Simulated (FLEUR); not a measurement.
**GdTe: which magnetic order is lowest**

Does GdTe prefer parallel or opposed moments?

Calculated with FLEUR MaX-R8.1; LDA (VWN) with U = 6.7 eV, J = 0.7 eV on Gd f; all-electron FLAPW, Dirac cores, scalar-relativistic bands.

Most raw output is cut from this account.

## Step 1: The starting structure

Symmetry: Fm-3m, No. 225, cubic system. Conventional cell: a = 6.226 Å, b = 6.226 Å, c = 6.226 Å, α = 90.00°, β = 90.00°, γ = 90.00°. Gd has 6 Te at 3.11 Å nearest. Nearest to Te lie 6 Gd at 3.11 Å. Farther neighbours and most contacts between anions are not listed.

Structure file:

```
Gd Te
1.0
     0.00000    3.11293    3.11293
     3.11293    0.00000    3.11293
     3.11293    3.11293    0.00000
Gd Te
1 1
Direct
  0.00000 0.00000 0.00000
  0.50000 0.50000 0.50000
```

The cell comes from a database of computed structures and need not be the stable phase.

## Step 2: Start 1: ferro +

The parallel start comes first: it shows whether parallel moments hold. A Hubbard U acts on the open shell, since semilocal functionals spread its electrons too much.

The file n_mmp_mat seeds the f occupations with whole cubic orbitals by Hund's first rule, so that the U acts from the first pass. inpgen writes inp.xml from crystal.txt; cutoffs, mixing, functional, smearing and local orbitals are then set in the file. The k list default-1 (kpts.xml, not shown) is a Γ-centred 6×6×6 mesh; where the ranks do not divide the number of points, some are split in two of half the weight.

inp.xml reads:

```
<?xml version="1.0" encoding="UTF-8" standalone="no"?>
<fleurInput fleurInputVersion="0.39">
   <comment>
      GdTe
   </comment>
   <calculationSetup>
      <cutoffs Kmax="3.6" Gmax="10.8" GmaxXC="10.8" numbands="0"/>
      <scfLoop itmax="130" minDistance="0.0001" maxIterBroyd="15" imix="Anderson" alpha="0.05" precondParam="0.0" spinf="2.0" sdNocoIR="T"/>
      <coreElectrons ctail="T" frcor="F" kcrel="0" coretail_lmax="0"/>
      <xcFunctional name="vwn" relativisticCorrections="F"/>
      <magnetism jspins="2"/>
      <soc l_soc="F" theta="0.0" phi="0.0" spav="F"/>
      <expertModes spex="0" secvar="F"/>
      <geometryOptimization l_f="F" forcealpha="1.0" forcemix="BFGS" epsdisp="0.00001" epsforce="0.00001"/>
      <ldaU l_linMix="F" mixParam="0.05" spinf="1.0"/>
   </calculationSetup>
   <cell>
      <bzIntegration valenceElectrons="34.0" mode="hist" fermiSmearingEnergy="0.00293995">
         <kPointListSelection listName="default-1"/>
         <xi:include xmlns:xi="http://www.w3.org/2001/XInclude" href="kpts.xml"> </xi:include>
      </bzIntegration>
      <xi:include xmlns:xi="http://www.w3.org/2001/XInclude" href="sym.xml"> </xi:include>
      <bulkLattice scale="1.0">
         <bravaisMatrix>
            <row-1>    0.0000000000000000     5.8825827481224611     5.8825827481224611</row-1>
            <row-2>    5.8825827481224611     0.0000000000000000     5.8825827481224611</row-2>
            <row-3>    5.8825827481224611     5.8825827481224611     0.0000000000000000</row-3>
         </bravaisMatrix>
      </bulkLattice>
   </cell>
   <atomSpecies>
      <species name="Gadolinium7.000" element="Gd" atomicNumber="64">
         <mtSphere radius="2.8" gridPoints="925" logIncrement="0.014"/>
         <atomicCutoffs lmax="10" lnonsphr="8"/>
         <electronConfig flipSpins="F">
            <coreConfig>(1s1/2) (2s1/2) (2p1/2) (2p3/2) (3s1/2) (3p1/2) (3p3/2) (4s1/2) (3d3/2) (3d5/2) (4p1/2) (4p3/2) (4d3/2) (4d5/2)</coreConfig>
            <valenceConfig>(5s1/2) (5p1/2) (5p3/2) (6s1/2) (4f5/2) (4f7/2) (5d3/2) (5d5/2)</valenceConfig>
            <stateOccupation state="(4f5/2)" spinUp="2.5" spinDown="0.5"/>
            <stateOccupation state="(4f7/2)" spinUp="4.0" spinDown="0.0"/>
            <stateOccupation state="(5d3/2)" spinUp="0.4" spinDown="0.0"/>
            <stateOccupation state="(5d5/2)" spinUp="0.6" spinDown="0.0"/>
         </electronConfig>
         <energyParameters s="6" p="6" d="5" f="4"/>
         <ldaU l="3" U="6.7" J="0.7" l_amf="F"/>
         <lo type="SCLO" l="0" n="5" eDeriv="0"/>
         <lo type="SCLO" l="1" n="5" eDeriv="0"/>
      </species>
      <species name="Tellurium (Te)" element="Te" atomicNumber="52">
         <mtSphere radius="2.8" gridPoints="925" logIncrement="0.014"/>
         <atomicCutoffs lmax="10" lnonsphr="8"/>
         <electronConfig flipSpins="F">
            <coreConfig>(1s1/2) (2s1/2) (2p1/2) (2p3/2) (3s1/2) (3p1/2) (3p3/2) (4s1/2) (3d3/2) (3d5/2) (4p1/2) (4p3/2)</coreConfig>
            <valenceConfig>(5s1/2) (4d3/2) (4d5/2) (5p1/2) (5p3/2)</valenceConfig>
            <stateOccupation state="(5p1/2)" spinUp="0.666667" spinDown="0.666667"/>
            <stateOccupation state="(5p3/2)" spinUp="1.333333" spinDown="1.333333"/>
         </electronConfig>
         <energyParameters s="5" p="5" d="5" f="4"/>
         <lo type="SCLO" l="2" n="4" eDeriv="0"/>
      </species>
   </atomSpecies>
   <atomGroups>
      <atomGroup species="Gadolinium7.000">
         <relPos label="                   1">.0000000000 .0000000000 .0000000000</relPos>
         <force calculate="T" relaxXYZ="TTT"/>
      </atomGroup>
      <atomGroup species="Tellurium (Te)">
         <relPos label="                   2">1.000/2.000 1.000/2.000 1.000/2.000</relPos>
         <force calculate="T" relaxXYZ="TTT"/>
      </atomGroup>
   </atomGroups>
   <output dos="F" band="F" slice="F">
      <bandDOS minEnergy="-.5*Htr" maxEnergy="0.5*Htr" sigma="0.015" storeEVData="T"/>
      <plotting iplot="0" polar="F">
         <plot TwoD="T" vec1="  1.0  0.0  0.0" vec2="  0.0  1.0  0.0" vec3="  0.0  0.0  1.0" zero="  0.0  0.0  0.0" file="plot"/>
      </plotting>
      <moessbauerParams electricFieldGradient="F" isomerShift="F" coreHyperfine="F" valenceHyperfine="F"/>
   </output>
</fleurInput>
```

crystal.txt reads:

```
GdTe
&input film=F cartesian=F /
0.00000000000  3.11292873160  3.11292873160
3.11292873160  0.00000000000  3.11292873160
3.11292873160  3.11292873160  0.00000000000
1.8897261246
1.0 1.0 1.0

2
64 0.00000000000  0.00000000000  0.00000000000 : 7.000
52 0.50000000000  0.50000000000  0.50000000000

&kpt div1=6 div2=6 div3=6 gamma=T /
```

The run is started by

```bash
$ OMP_NUM_THREADS=1 inpgen -f crystal.txt > inpgen.log  # inp.xml is then edited as shown
$ OMP_NUM_THREADS=1 mpirun -n 4 fleur_MPI > fleur.log
```

It took 8.2 s on 4 MPI ranks of Intel Xeon 6975P-C (Granite Rapids), shared host; peak memory 0.26 GiB; 32 s of CPU time.

Read from the output:

```yaml
free_energy: -491558.4346 eV
program_s_band_gap_on_this_mesh_in_a_metal_only_a_level_spacing: 0.008061 eV
magnetization: 7.251 μB
final_state: ferromagnetic
largest_moment: 7.156 μB
```

After 14 cycles the largest moment stands at 7.16 μB.

## Step 3: Run 2 (antiferro q=(0,0,1/2) +-)

Another pattern of signs weighs the neighbour shells otherwise.

The cell is doubled to 4 atoms to hold this order. The mesh is halved along the doubled vector, so that both cells sample the same points. The k list default-1 (kpts.xml, not shown) is a Γ-centred 6×6×3 mesh.

Edit inp.xml of step 2 so:

```diff
@@ -17,3 +17,3 @@
    <cell>
-      <bzIntegration valenceElectrons="34.0" mode="hist" fermiSmearingEnergy="0.00293995">
+      <bzIntegration valenceElectrons="68.0" mode="hist" fermiSmearingEnergy="0.00293995">
          <kPointListSelection listName="default-1"/>
@@ -26,3 +26,3 @@
             <row-2>    5.8825827481224611     0.0000000000000000     5.8825827481224611</row-2>
-            <row-3>    5.8825827481224611     5.8825827481224611     0.0000000000000000</row-3>
+            <row-3>   11.7651654962449221    11.7651654962449221     0.0000000000000000</row-3>
          </bravaisMatrix>
@@ -41,2 +41,18 @@
             <stateOccupation state="(5d5/2)" spinUp="0.6" spinDown="0.0"/>
+         </electronConfig>
+         <energyParameters s="6" p="6" d="5" f="4"/>
+         <ldaU l="3" U="6.7" J="0.7" l_amf="F"/>
+         <lo type="SCLO" l="0" n="5" eDeriv="0"/>
+         <lo type="SCLO" l="1" n="5" eDeriv="0"/>
+      </species>
+      <species name="Gadolinium-7.000" element="Gd" atomicNumber="64">
+         <mtSphere radius="2.8" gridPoints="925" logIncrement="0.014"/>
+         <atomicCutoffs lmax="10" lnonsphr="8"/>
+         <electronConfig flipSpins="F">
+            <coreConfig>(1s1/2) (2s1/2) (2p1/2) (2p3/2) (3s1/2) (3p1/2) (3p3/2) (4s1/2) (3d3/2) (3d5/2) (4p1/2) (4p3/2) (4d3/2) (4d5/2)</coreConfig>
+            <valenceConfig>(5s1/2) (5p1/2) (5p3/2) (6s1/2) (4f5/2) (4f7/2) (5d3/2) (5d5/2)</valenceConfig>
+            <stateOccupation state="(4f5/2)" spinUp="0.5" spinDown="2.5"/>
+            <stateOccupation state="(4f7/2)" spinUp="0.0" spinDown="4.0"/>
+            <stateOccupation state="(5d3/2)" spinUp="0.0" spinDown="0.4"/>
+            <stateOccupation state="(5d5/2)" spinUp="0.0" spinDown="0.6"/>
          </electronConfig>
@@ -65,4 +81,9 @@
       </atomGroup>
+      <atomGroup species="Gadolinium-7.000">
+         <relPos label="                   2">.0000000000 .0000000000 1.000/2.000</relPos>
+         <force calculate="T" relaxXYZ="TTT"/>
+      </atomGroup>
       <atomGroup species="Tellurium (Te)">
-         <relPos label="                   2">1.000/2.000 1.000/2.000 1.000/2.000</relPos>
+         <relPos label="                   3">1.000/2.000 1.000/2.000 1.000/4.000</relPos>
+         <relPos label="                   4">1.000/2.000 1.000/2.000 -1.000/4.000</relPos>
          <force calculate="T" relaxXYZ="TTT"/>
```

crystal.txt reads:

```
GdTe
&input film=F cartesian=F /
0.00000000000  3.11292873160  3.11292873160
3.11292873160  0.00000000000  3.11292873160
6.22585746320  6.22585746320  0.00000000000
1.8897261246
1.0 1.0 1.0

4
64 0.00000000000  0.00000000000  0.00000000000 : 7.000
64 0.00000000000  0.00000000000  0.50000000000 : -7.000
52 0.50000000000  0.50000000000  0.25000000000
52 0.50000000000  0.50000000000  0.75000000000

&kpt div1=6 div2=6 div3=3 gamma=T /
```

The job ended after 56 s (4 MPI ranks; peak memory 0.55 GiB; 3.7 min of CPU time).

Spin moment in the muffin-tin sphere by atom:

```csv
atom,spin moment in the muffin-tin sphere (μB)
Gd1,7.21
Gd2,-7.21
Te3,0.00
Te4,0.00
```

This step gave:

```
free energy                                                       : -983116.9143 eV
program's band gap on this mesh (in a metal only a level spacing) : 0 eV
magnetization                                                     : 0 μB
final state                                                       : antiferromagnetic
```

It lies 22.6 meV a seeded atom under the first start, and its largest moment is 7.21 μB against 7.16 μB.

## Step 4: Run 3 (antiferro q=(0,1/2,1/2) +-)

The cell is doubled to 4 atoms to hold this order. The mesh is halved along the doubled vector, so that both cells sample the same points. The k list default-1 (kpts.xml, not shown) is a Γ-centred 6×3×6 mesh.

Edit inp.xml of step 3 so:

```diff
@@ -25,4 +25,4 @@
             <row-1>    0.0000000000000000     5.8825827481224611     5.8825827481224611</row-1>
-            <row-2>    5.8825827481224611     0.0000000000000000     5.8825827481224611</row-2>
-            <row-3>   11.7651654962449221    11.7651654962449221     0.0000000000000000</row-3>
+            <row-2>   11.7651654962449221     0.0000000000000000    11.7651654962449221</row-2>
+            <row-3>   11.7651654962449221     5.8825827481224611     5.8825827481224611</row-3>
          </bravaisMatrix>
@@ -82,3 +82,3 @@
       <atomGroup species="Gadolinium-7.000">
-         <relPos label="                   2">.0000000000 .0000000000 1.000/2.000</relPos>
+         <relPos label="                   2">.0000000000 1.000/2.000 .0000000000</relPos>
          <force calculate="T" relaxXYZ="TTT"/>
@@ -86,4 +86,7 @@
       <atomGroup species="Tellurium (Te)">
-         <relPos label="                   3">1.000/2.000 1.000/2.000 1.000/4.000</relPos>
-         <relPos label="                   4">1.000/2.000 1.000/2.000 -1.000/4.000</relPos>
+         <relPos label="                   3">1.000/2.000 .0000000000 1.000/2.000</relPos>
+         <force calculate="T" relaxXYZ="TTT"/>
+      </atomGroup>
+      <atomGroup species="Tellurium (Te)">
+         <relPos label="                   4">1.000/2.000 1.000/2.000 1.000/2.000</relPos>
          <force calculate="T" relaxXYZ="TTT"/>
```

crystal.txt reads:

```
GdTe
&input film=F cartesian=F /
0.00000000000  3.11292873160  3.11292873160
6.22585746320  0.00000000000  6.22585746320
6.22585746320  3.11292873160  3.11292873160
1.8897261246
1.0 1.0 1.0

4
64 0.00000000000  0.00000000000  0.00000000000 : 7.000
64 0.00000000000  0.50000000000  0.00000000000 : -7.000
52 0.50000000000  0.00000000000  0.50000000000
52 0.50000000000  0.50000000000  0.50000000000

&kpt div1=6 div2=3 div3=6 gamma=T /
```

Wall time 52 s (4 MPI ranks); peak memory 0.52 GiB.

Spin moment in the muffin-tin sphere by atom:

```csv
atom,spin moment in the muffin-tin sphere (μB)
Gd1,7.14
Gd2,-7.14
Te3,0.01
Te4,-0.01
```

This step gave:

| Property | Result |
| --- | --- |
| free energy | -983116.8693 eV |
| magnetization | 0 μB |
| final state | antiferromagnetic |

It lies level with the first start, and its largest moment is 7.14 μB against 7.16 μB.

## Step 5: Energies of the orders

Free energies are divided by the number of seeded atoms, so that cells of unlike size compare. Wavevectors q in the names are fractions of the primitive cell's reciprocal vectors.

Orders:

```csv
start,final state,typed order kept,energy over the lowest (meV a seeded atom),largest sphere moment (μB),net moment (μB a primitive cell),mesh matched,CPU time (s)
ferro +,ferromagnetic,yes,22.57,7.156,7.251,yes,31.84
"antiferro q=(0,0,1/2) +-",antiferromagnetic,yes,0,7.212,0,yes,224.6
"antiferro q=(0,1/2,1/2) +-",antiferromagnetic,yes,22.54,7.144,0,yes,207.5
```

## Step 6: Spin–orbit coupling, moments along [001]

Spin–orbit coupling ties the spins to the lattice and lets orbital moments form.

A new self-consistent run of the start antiferro q=(0,0,1/2) +-, with the moments along z. Here n_mmp_mat seeds f states of whole m by Hund's three rules. The k list default-1 (kpts.xml, not shown) is a Γ-centred 6×6×3 mesh.

Edit inp.xml of step 2 so:

```diff
@@ -6,3 +6,3 @@
    <calculationSetup>
-      <cutoffs Kmax="3.6" Gmax="10.8" GmaxXC="10.8" numbands="0"/>
+      <cutoffs Kmax="3.6" Gmax="10.8" GmaxXC="10.8" numbands="148"/>
       <scfLoop itmax="130" minDistance="0.0001" maxIterBroyd="15" imix="Anderson" alpha="0.05" precondParam="0.0" spinf="2.0" sdNocoIR="T"/>
@@ -11,3 +11,3 @@
       <magnetism jspins="2"/>
-      <soc l_soc="F" theta="0.0" phi="0.0" spav="F"/>
+      <soc l_soc="T" theta="0.0" phi="0.0" spav="F"/>
       <expertModes spex="0" secvar="F"/>
@@ -17,3 +17,3 @@
    <cell>
-      <bzIntegration valenceElectrons="34.0" mode="hist" fermiSmearingEnergy="0.00293995">
+      <bzIntegration valenceElectrons="68.0" mode="hist" fermiSmearingEnergy="0.00293995">
          <kPointListSelection listName="default-1"/>
@@ -26,3 +26,3 @@
             <row-2>    5.8825827481224611     0.0000000000000000     5.8825827481224611</row-2>
-            <row-3>    5.8825827481224611     5.8825827481224611     0.0000000000000000</row-3>
+            <row-3>   11.7651654962449221    11.7651654962449221     0.0000000000000000</row-3>
          </bravaisMatrix>
@@ -41,2 +41,18 @@
             <stateOccupation state="(5d5/2)" spinUp="0.6" spinDown="0.0"/>
+         </electronConfig>
+         <energyParameters s="6" p="6" d="5" f="4"/>
+         <ldaU l="3" U="6.7" J="0.7" l_amf="F"/>
+         <lo type="SCLO" l="0" n="5" eDeriv="0"/>
+         <lo type="SCLO" l="1" n="5" eDeriv="0"/>
+      </species>
+      <species name="Gadolinium-7.000" element="Gd" atomicNumber="64">
+         <mtSphere radius="2.8" gridPoints="925" logIncrement="0.014"/>
+         <atomicCutoffs lmax="10" lnonsphr="8"/>
+         <electronConfig flipSpins="F">
+            <coreConfig>(1s1/2) (2s1/2) (2p1/2) (2p3/2) (3s1/2) (3p1/2) (3p3/2) (4s1/2) (3d3/2) (3d5/2) (4p1/2) (4p3/2) (4d3/2) (4d5/2)</coreConfig>
+            <valenceConfig>(5s1/2) (5p1/2) (5p3/2) (6s1/2) (4f5/2) (4f7/2) (5d3/2) (5d5/2)</valenceConfig>
+            <stateOccupation state="(4f5/2)" spinUp="0.5" spinDown="2.5"/>
+            <stateOccupation state="(4f7/2)" spinUp="0.0" spinDown="4.0"/>
+            <stateOccupation state="(5d3/2)" spinUp="0.0" spinDown="0.4"/>
+            <stateOccupation state="(5d5/2)" spinUp="0.0" spinDown="0.6"/>
          </electronConfig>
@@ -65,4 +81,9 @@
       </atomGroup>
+      <atomGroup species="Gadolinium-7.000">
+         <relPos label="                   2">.0000000000 .0000000000 1.000/2.000</relPos>
+         <force calculate="T" relaxXYZ="TTT"/>
+      </atomGroup>
       <atomGroup species="Tellurium (Te)">
-         <relPos label="                   2">1.000/2.000 1.000/2.000 1.000/2.000</relPos>
+         <relPos label="                   3">1.000/2.000 1.000/2.000 1.000/4.000</relPos>
+         <relPos label="                   4">1.000/2.000 1.000/2.000 -1.000/4.000</relPos>
          <force calculate="T" relaxXYZ="TTT"/>
```

crystal.txt reads:

```
GdTe
&input film=F cartesian=F /
0.00000000000  3.11292873160  3.11292873160
3.11292873160  0.00000000000  3.11292873160
6.22585746320  6.22585746320  0.00000000000
1.8897261246
1.0 1.0 1.0

4
64 0.00000000000  0.00000000000  0.00000000000 : 7.000
64 0.00000000000  0.00000000000  0.50000000000 : -7.000
52 0.50000000000  0.50000000000  0.25000000000
52 0.50000000000  0.50000000000  0.75000000000

&soc 0.0000000 0.0000000 /
&kpt div1=6 div2=6 div3=3 gamma=T /
```

The job ended after 4.5 min (4 MPI ranks; peak memory 1.1 GiB).

Spin moment in the muffin-tin sphere by atom:

```csv
atom,spin moment in the muffin-tin sphere (μB)
Gd1,7.20
Gd2,-7.20
Te3,0.00
Te4,0.00
```

Read from the output:

```yaml
free_energy: -983117.7702 eV
program_s_band_gap_on_this_mesh_in_a_metal_only_a_level_spacing: 0.003566 eV
magnetization: 0 μB
final_state: antiferromagnetic
orbital_moment_along_the_spin: -0.01592 μB
```

Orbital moment in the sphere, along the spin axis by atom:

```csv
atom,"orbital moment in the sphere, along the spin axis (μB)"
Gd1,-0.0159
Gd2,0.0159
Te3,0.0000
Te4,0.0000
```

## Step 7: What came out

| Property | Result |
| --- | --- |
| lowest state found | antiferromagnetic (typed antiferro q=(0,0,1/2) +-) |
| largest site spin moment | 7.21 μB |
| next finished state | antiferromagnetic, 22.5 meV a seeded atom higher |
| orbital moment on the atom of largest spin, along its spin (spin–orbit run) | -0.0159 μB |
| spin plus orbital moment | Gd 7.19 μB |

What this shows: The lowest state found is antiferromagnetic, reached from the start antiferro q=(0,0,1/2) +-, with moments up to 7.21 μB. The next finished state costs 23 meV a seeded atom. The shell is near half filling, where Hund's rules give no orbital moment. Only 3 starts were tried; other patterns of signs, canted and longer-period orders were not. The f shell is half filled, so the spin-only picture is fair.

[Logs and program files are shortened in this print: banners, set-up blocks, solver, clock and traceback lines can be left out without a mark of their own.]

[Logs are printed without paths, hosts, clocks, repeated set-up lines and the standing remarks that a program may print on its own settings, such as how far it seeks lower states.]

[Hosts, paths, dates, database ids (printed as entryN), source tags and the programs' standing remarks are cut or masked in the printed files.]

[Where a cell is said to come from a database of computed structures, the database is the Materials Project.]
